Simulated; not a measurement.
# Li2Se (Fm-3m): from the cell to its phonons

Aim: the phonons of Li2Se (Fm-3m) at a cell relaxed beforehand at this level. After the zone centre comes a 4×4×4 q mesh on a 8×8×8 k mesh.

Calculated with an electronic-structure code; DFT LDA, scalar-relativistic, plane waves, PAW.

## (1) The structure

It takes space group Fm-3m (No. 225, cubic). The conventional cell has a = 5.849 Å, b = 5.849 Å, c = 5.849 Å, α = 90.00°, β = 90.00°, γ = 90.00°. Nearest to Li lie 4 Se at 2.53 Å. Nearest to Se lie 8 Li at 2.53 Å. Farther neighbours and most contacts between anions are not listed.

As a file:

```cif
data_structure
_symmetry_space_group_name_H-M 'P 1'
_symmetry_Int_Tables_number 1
_cell_length_a 4.1358
_cell_length_b 4.1358
_cell_length_c 4.1358
_cell_angle_alpha 60.000
_cell_angle_beta 60.000
_cell_angle_gamma 60.000
_cell_volume 50.02
loop_
_atom_site_label
_atom_site_type_symbol
_atom_site_fract_x
_atom_site_fract_y
_atom_site_fract_z
_atom_site_occupancy
Li1 Li 0.25000 0.25000 0.25000 1
Li2 Li 0.75000 0.75000 0.75000 1
Se3 Se 0.00000 0.00000 0.00000 1
```

## (2) Zone-centre response

The cell comes from relaxations at this level that are not shown. The zone centre comes first: it holds the modes that light can see, as far as symmetry allows. The response to a homogeneous field gives the Born charges and the dielectric tensor.

input.yaml

```yaml
crystal:
  lattice:
    - [0.0, 2.9244602819, 2.9244602819]
    - [2.9244602819, 0.0, 2.9244602819]
    - [2.9244602819, 2.9244602819, 0.0]
  atoms:
    - { symbol: Li, position: [0.25, 0.25, 0.25] }
    - { symbol: Li, position: [0.75, 0.75, 0.75] }
    - { symbol: Se, position: [0.0, 0.0, 0.0] }
kpoints:
  mp_grid: { grid: [8, 8, 8] }
hamiltonian:
  xc: lda
scf:
  occupations: { method: fixed }
output:
  eigenvalues: true
phonons:
  method: dfpt
  dielectric: true
  rigid_motions: translations
```

Launch:

```
$ dft run input.yaml --threads 4 --pin off --max-ram 7168MiB --backend cpu --events-out ev --progress --plain --runs-dir out
```

Numbers of over 12 decimals in the logs are rounded to 6 here.

The log of the run:

```text
Engine: dft, aarch64-unknown-linux-gnu
Pseudopotentials: kind: paw
Pseudopotential: Li, paw, valence charge 3, recommended cutoff 420 eV (normal), Li.paw
Pseudopotential: Se, paw, valence charge 16, recommended cutoff 420 eV (normal), Se.paw
Functional definition: SPW92
  exchange = slater_x
  correlation = pw_c
Crystal: 3 atoms, lattice volume = 50.023 Å³
Basis set: ecut = 420 eV, 941 PW (Γ), exchange–correlation on 60×60×60 points (8 copies of the dense FFT grid, shifted against one another)
Bands: 15, of which v1, the nominal top of the filled ones, is band 11 counted from 1 (10 counted from 0)
Symmetry: 48 space group operations
k-points: 95 of 512 (irreducible under 4 space group operations, time reversal used)
Non-local potential: Li, projectors of the file, l = 0: 3, l = 1: 2, l = 2: 1
Non-local potential: Se, projectors of the file, l = 0: 2, l = 1: 2, l = 2: 3, l = 3: 1
PAW form: soft (Blöchl's): semilocal exchange-correlation on the pseudo side does not see the compensation charge
PAW frozen core: Se, regenerated for the run's functional, and the local potential with it (the file was generated under x = pbe(κ = 0.804, μ = 0.219515), c = pbe(β = 0.066725))
PAW one-centre angular grid: Li, 110 points (default); XC on 64 Gauss nodes
PAW one-centre angular grid: Se, 590 points (default); XC on 64 Gauss nodes
Initial density: superposition of atomic densities (neutral atoms: chi_scale 0, normalization atom), corrected by the library's trained network
Initial wavefunctions: pseudopotential atomic-orbital guess
Functional: x = slater, c = lda
SCF iter   1: F=—  HF=-5790.475889 eV  |F-HF|=—  |Δ(HF+E_count)|=         —  Δρ=5.59e-3  dr2=5.29e-3  ethr=1.77e-3  ⟨swp⟩=3.9  Hψ=6221  notcnv=0  defer=76
preconditioner: auto → none  [insulator: Δε(μ)=2.758 eV  Ē_g=10.661 eV  n_scr=14 (ndim 8)  ℏωp=14.8 eV  f_vac=0.040  ε∞_Penn≈2.9]
SCF iter   2: F=—  HF=-5790.466636 eV  |F-HF|=—  |Δ(HF+E_count)|=   9.25e-3  Δρ=2.30e-3  dr2=9.93e-4  ethr=2.41e-5  ⟨swp⟩=2.0  Hψ=2955  notcnv=0  defer=180
SCF iter   3: F=—  HF=-5790.465176 eV  |F-HF|=—  |Δ(HF+E_count)|=   1.46e-3  Δρ=5.04e-4  dr2=1.33e-4  ethr=4.52e-6  ⟨swp⟩=2.0  Hψ=2670  notcnv=0  defer=180
SCF iter   4: F=—  HF=-5790.465100 eV  |F-HF|=—  |Δ(HF+E_count)|=   7.62e-5  Δρ=1.25e-4  dr2=5.26e-6  ethr=6.07e-7  ⟨swp⟩=2.0  Hψ=2667  notcnv=0  defer=172
SCF iter   5: F=—  HF=-5790.465097 eV  |F-HF|=—  |Δ(HF+E_count)|=   2.85e-6  Δρ=1.13e-5  dr2=6.76e-8  ethr=2.39e-8  ⟨swp⟩=2.0  Hψ=2470  notcnv=0
SCF iter   6: F=—  HF=-5790.465097 eV  |F-HF|=—  |Δ(HF+E_count)|=   2.75e-7  Δρ=2.39e-6  dr2=2.01e-9  ethr=3.07e-10  ⟨swp⟩=2.0  Hψ=2470  notcnv=0
SCF iter   7: F=—  HF=-5790.465097 eV  |F-HF|=—  |Δ(HF+E_count)|=   8.36e-9  Δρ=3.51e-7  dr2=2.83e-11  ethr=1.00e-12  ⟨swp⟩=4.2  Hψ=7259  notcnv=0
SCF iter   8: F=-5790.465097 eV  HF=-5790.465097 eV  |F-HF|=0.00e0  |Δ(HF+E_count)|=  6.91e-11  Δρ=2.98e-8  dr2=1.85e-13  ethr=1.00e-12  ⟨swp⟩=4.9  Hψ=5509  notcnv=0
SCF 1 converged in 8 iterations: F = -5790.465097 eV  dr2 = 1.85e-13
  greatest PAW one-centre occupation: 1.000 electrons in one spin orbital (limit 2), on the Li atom at site 1 (counted from 0), in its partial waves of l = 0
DFPT response loops at Γ: preconditioner auto → none (the input reference at scf.mixing.eps_inf says where Resta's filter doesn't serve); β = 0.50; Broyden in place of MSR1
── the response to a field inside a basis, on 8×8×8 k-points: an SCF that follows is theirs, and a resumed run solves both again ──
Bands: 12, of which v1, the nominal top of the filled ones, is band 11 counted from 1 (10 counted from 0)
k-points: 60 of 512 (irreducible under 12 space group operations)
Initial density: handed on by an earlier stage of this run
Initial wavefunctions: pseudopotential atomic-orbital guess (no wavefunctions were taken with the density)
Eigensolver: Dense (60 Hₖ)
SCF iter   1: F=—  HF=-5790.463805 eV  |F-HF|=—  |Δ(HF+E_count)|=         —  Δρ=6.62e-5  dr2=6.22e-7  ethr=1.00e-1
preconditioner: auto → none  [insulator: Δε(μ)=2.912 eV  Ē_g=8.673 eV  n_scr=14 (ndim 8)  ℏωp=14.8 eV  f_vac=0.033  ε∞_Penn≈3.9]
SCF iter   2: F=—  HF=-5790.463805 eV  |F-HF|=—  |Δ(HF+E_count)|=   6.59e-7  Δρ=3.79e-5  dr2=2.80e-7  ethr=2.83e-9
SCF iter   3: F=-5790.463805 eV  HF=-5790.463805 eV  |F-HF|=1.13e-8  |Δ(HF+E_count)|=   1.14e-7  Δρ=1.27e-5  dr2=4.16e-8  ethr=1.27e-9
SCF 1 converged in 3 iterations: F = -5790.463805 eV  dr2 = 4.16e-8
DFPT response loops at Γ: mixed as the last ones told, above
SCF converged after 8 iterations
Free energy (F): -5790.465097 eV
Harris-Foulkes:  -5790.465097 eV  (|F-HF|=0.00e0)
Internal energy: -5790.465097 eV  (E = F + TS)
E sigma→0 (E₀):  -5790.465097 eV
Fermi energy:    3.835072 eV
--- Per-component energies (eV) ---
  E_band       = -580.225569
  E_kinetic    = 166.242114
  E_local      = -2951.737221  (includes V_loc(G=0)·N_el)
  E_nonlocal   = -656.039565
  E_hartree    = 1399.143306
  E_xc         = -126.776831
  E_vxc        = -128.734235  (∫ρ·V_xc dr)
  E_paw        = -1863.430349  (= ΣΔE_a)
  E_vpaw       = 191.757226  (= ΣTr[D̂ρ^β])
  E_aug_tail   = -0.000493  (compensation charges beyond the density's cutoff)
  E_ewald      = -1760.083421
  E_core_change = 2.217362  (= ΣΔE_core)
  E_smearing   = -0.000000  (= −TS)
  E_closure    = 0.000000  (closes the sum)
  Σ components = -5790.465097   (vs F -5790.465097, Δ=0.00e0)
--- Band table (eV; the first three rows and the last of 95) ---
  k-point 0: bands = [... 7 lower, -7.8334, 3.8351, 3.8351, 3.8351, 7.3670, 9.3475, 9.3475, 9.3475]
  k-point 1: bands = [... 7 lower, -7.7790, 3.1075, 3.7276, 3.7276, 7.8643, 9.5975, 9.5975, 9.7983]
  k-point 2: bands = [... 7 lower, -7.6398, 1.8887, 3.5003, 3.5003, 8.4971, 9.9302, 9.9302, 10.8505]
  k-point 94: bands = [... 7 lower, -7.2873, 1.7434, 1.7434, 1.8191, 8.9707, 10.2541, 12.0918, 12.0918]
--- Phonons (Γ-DFPT): 2 representative perturbations + reference, on 95 of 512 k-points (Σ response iterations 6) ---
  k mesh reduced under 4 symmetry operations, with k and −k counted as one. Each operation leaves every solved perturbation unchanged. A smaller set is not considered because the run solves the response to a homogeneous field
  ASR residual: 2.674e-5 → 0.000e0 eV/Å²; symmetrization residual: 1.188e-7 eV/Å²
  ASR residual per site (eV/Å²): 3.69e-6 3.69e-6 2.67e-5
  Γ frequencies (cm⁻¹): 0.00 0.00 0.00 302.21 302.21 302.21 364.38 364.38 364.38
  ε∞ (high-frequency dielectric tensor):
        4.451852    -0.000000    -0.000000
       -0.000000     4.451852    -0.000000
       -0.000000    -0.000000     4.451852
  ε⁰ (static dielectric tensor: ions relaxed, cell fixed):
        7.546068     0.000000    -0.000000
        0.000000     7.546068    -0.000000
       -0.000000    -0.000000     7.546068
  ε⁰ − ε∞ (ionic part):
        3.094217     0.000000    -0.000000
        0.000000     3.094217    -0.000000
       -0.000000    -0.000000     3.094217
  softest optical mode at Γ: 302.21 cm⁻¹; the repairs (sum rule, projections) moved no ω² at Γ by more than (0.43 cm⁻¹)²
  Born effective charges Z* (e; rows j = field, columns β = displacement):
    site 0:
         0.92080   -0.00000   -0.00000
         0.00000    0.92080    0.00000
        -0.00000   -0.00000    0.92080
    site 1:
         0.92080   -0.00000   -0.00000
         0.00000    0.92080   -0.00000
         0.00000   -0.00000    0.92080
    site 2:
        -1.84160    0.00000    0.00000
        -0.00000   -1.84160   -0.00000
         0.00000    0.00000   -1.84160
  Z* charge neutrality: 4.902e-6 e pre-enforcement
  solved inside a basis spanned on kpoints, on 8×8×8 k-points, its susceptibility summed on 12×12×12: ε∞ is read to err by 1.1e-2, Z* by 1.7e-2 e (field_mesh: kpoints solves on kpoints); Z* is corrected for what the basis lacks
  optical modes at Γ without the LO–TO term, one row a degenerate level:
      ω (cm⁻¹)  modes    IR ((D/Å)²/amu)
        302.21      3            19.8839
        364.38      3             0.0000
  optical modes at Γ + LO–TO along q̂ = [1.0000, 0.0000, 0.0000]:
      ω (cm⁻¹)  modes    IR ((D/Å)²/amu)
        302.21      2            13.2559
        364.38      3             0.0000
        393.46      1             6.6280
  optical modes at Γ + LO–TO along q̂ = [0.0000, 1.0000, 0.0000]:
      ω (cm⁻¹)  modes    IR ((D/Å)²/amu)
        302.21      2            13.2559
        364.38      3             0.0000
        393.46      1             6.6280
  optical modes at Γ + LO–TO along q̂ = [0.0000, 0.0000, 1.0000]:
      ω (cm⁻¹)  modes    IR ((D/Å)²/amu)
        302.21      2            13.2559
        364.38      3             0.0000
        393.46      1             6.6280
```

It took 14 s on 4 threads of Arm Neoverse V2, shared host; peak memory 0.56 GiB; 54 s of CPU time.

In the SCF lines HF is the Harris–Foulkes energy and dr2 the Hartree energy of the density residual, in eV; the loop may stop once dr2 is under the threshold and the program's other checks hold. Hψ counts applications of the Hamiltonian.

This step gave:

```
gap on the k-mesh                                       : 2.743 eV
volume per atom                                         : 16.67 Å³
sum-rule residual before enforcement                    : 2.67e-5 eV/Å²
miss of the charge sum rule                             : 4.90e-6 e
estimated error of the dielectric tensor                : 0.01055
estimated error of the Born charges                     : 0.01670 e
point group                                             : m-3m
highest optical mode at the zone centre (no LO-TO term) : 364.4 cm⁻¹
lowest optical zone-centre mode                         : 302.2 cm⁻¹
mean high-frequency dielectric constant                 : 4.452
largest Born charge (third of the trace)                : -1.842 e
mean static dielectric constant                         : 7.546
top of the zone-centre spectrum with the field          : 393.5 cm⁻¹
```

Without the LO-TO term. Patterns of degenerate modes are one choice out of their space. The modes at Γ (shares of kinetic energy by element, %):

```tsv
mode	frequency (cm⁻¹)	symmetry	Li %	Se %
1	0.0	acoustic	15	85
2	0.0	acoustic	15	85
3	0.0	acoustic	15	85
4	302.2	T1u	85	15
5	302.2	T1u	85	15
6	302.2	T1u	85	15
7	364.4	T2g	100	0
8	364.4	T2g	100	0
9	364.4	T2g	100	0
```

Displacements in mode 6 (302.2 cm⁻¹), the largest set to 1:
```
Li1  0.00  1.00 -0.20
Li2  0.00  1.00 -0.20
Se3  0.00 -0.18  0.04
```

Displacements in mode 7 (364.4 cm⁻¹), the largest set to 1:
```
Li1  0.00 -1.00 -0.98
Li2  0.00  1.00  0.98
Se3  0.00  0.00  0.00
```

Optical modes at the zone centre, without and with the macroscopic field of the longitudinal modes; each column is sorted by frequency, so a row need not hold one and the same mode. Modes with and without the field, by row:

```tsv
rank among optical modes	no field (cm⁻¹)	q along (1, 0, 0) (cm⁻¹)
1	302.2	302.2
2	302.2	302.2
3	302.2	364.4
4	364.4	364.4
5	364.4	364.4
6	364.4	393.5
```

Born charge (rows field, columns displacement) (e), principal values of the symmetric part by kind of site:

```tsv
atom	atoms with these values	low	middle	high	mean
Li1	2	0.92	0.92	0.92	0.92
Se3	1	-1.84	-1.84	-1.84	-1.84
```

In full for Se3:

```
-1.84  0.00  0.00
 0.00 -1.84  0.00
 0.00  0.00 -1.84
```

High-frequency dielectric tensor:

```
4.45 0.00 0.00
0.00 4.45 0.00
0.00 0.00 4.45
```

Static dielectric tensor (ions relaxed, fixed cell):

```
7.55 0.00 0.00
0.00 7.55 0.00
0.00 0.00 7.55
```

Transverse modes. Infrared lines, with heights relative to the strongest:

```tsv
position (cm⁻¹)	label	relative intensity
302	T1u	100
364	T2g	0.0
```

Before it was imposed, the acoustic sum rule was missed by 2.7e-5 eV/Å² and the charge sum rule by 4.9e-6 e. Small misses are needed for a sound result but don't prove that mesh and cutoff are converged. The lowest optical mode is real, 302 cm⁻¹.

(Continued in part 2 of 2.)

[Logs are printed without paths, hosts, clocks, repeated set-up lines and the standing remarks that a program may print on its own settings, such as how far it seeks lower states.]

[Hosts, paths, dates, database ids (printed as entryN), source tags and the programs' standing remarks are cut or masked in the printed files.]
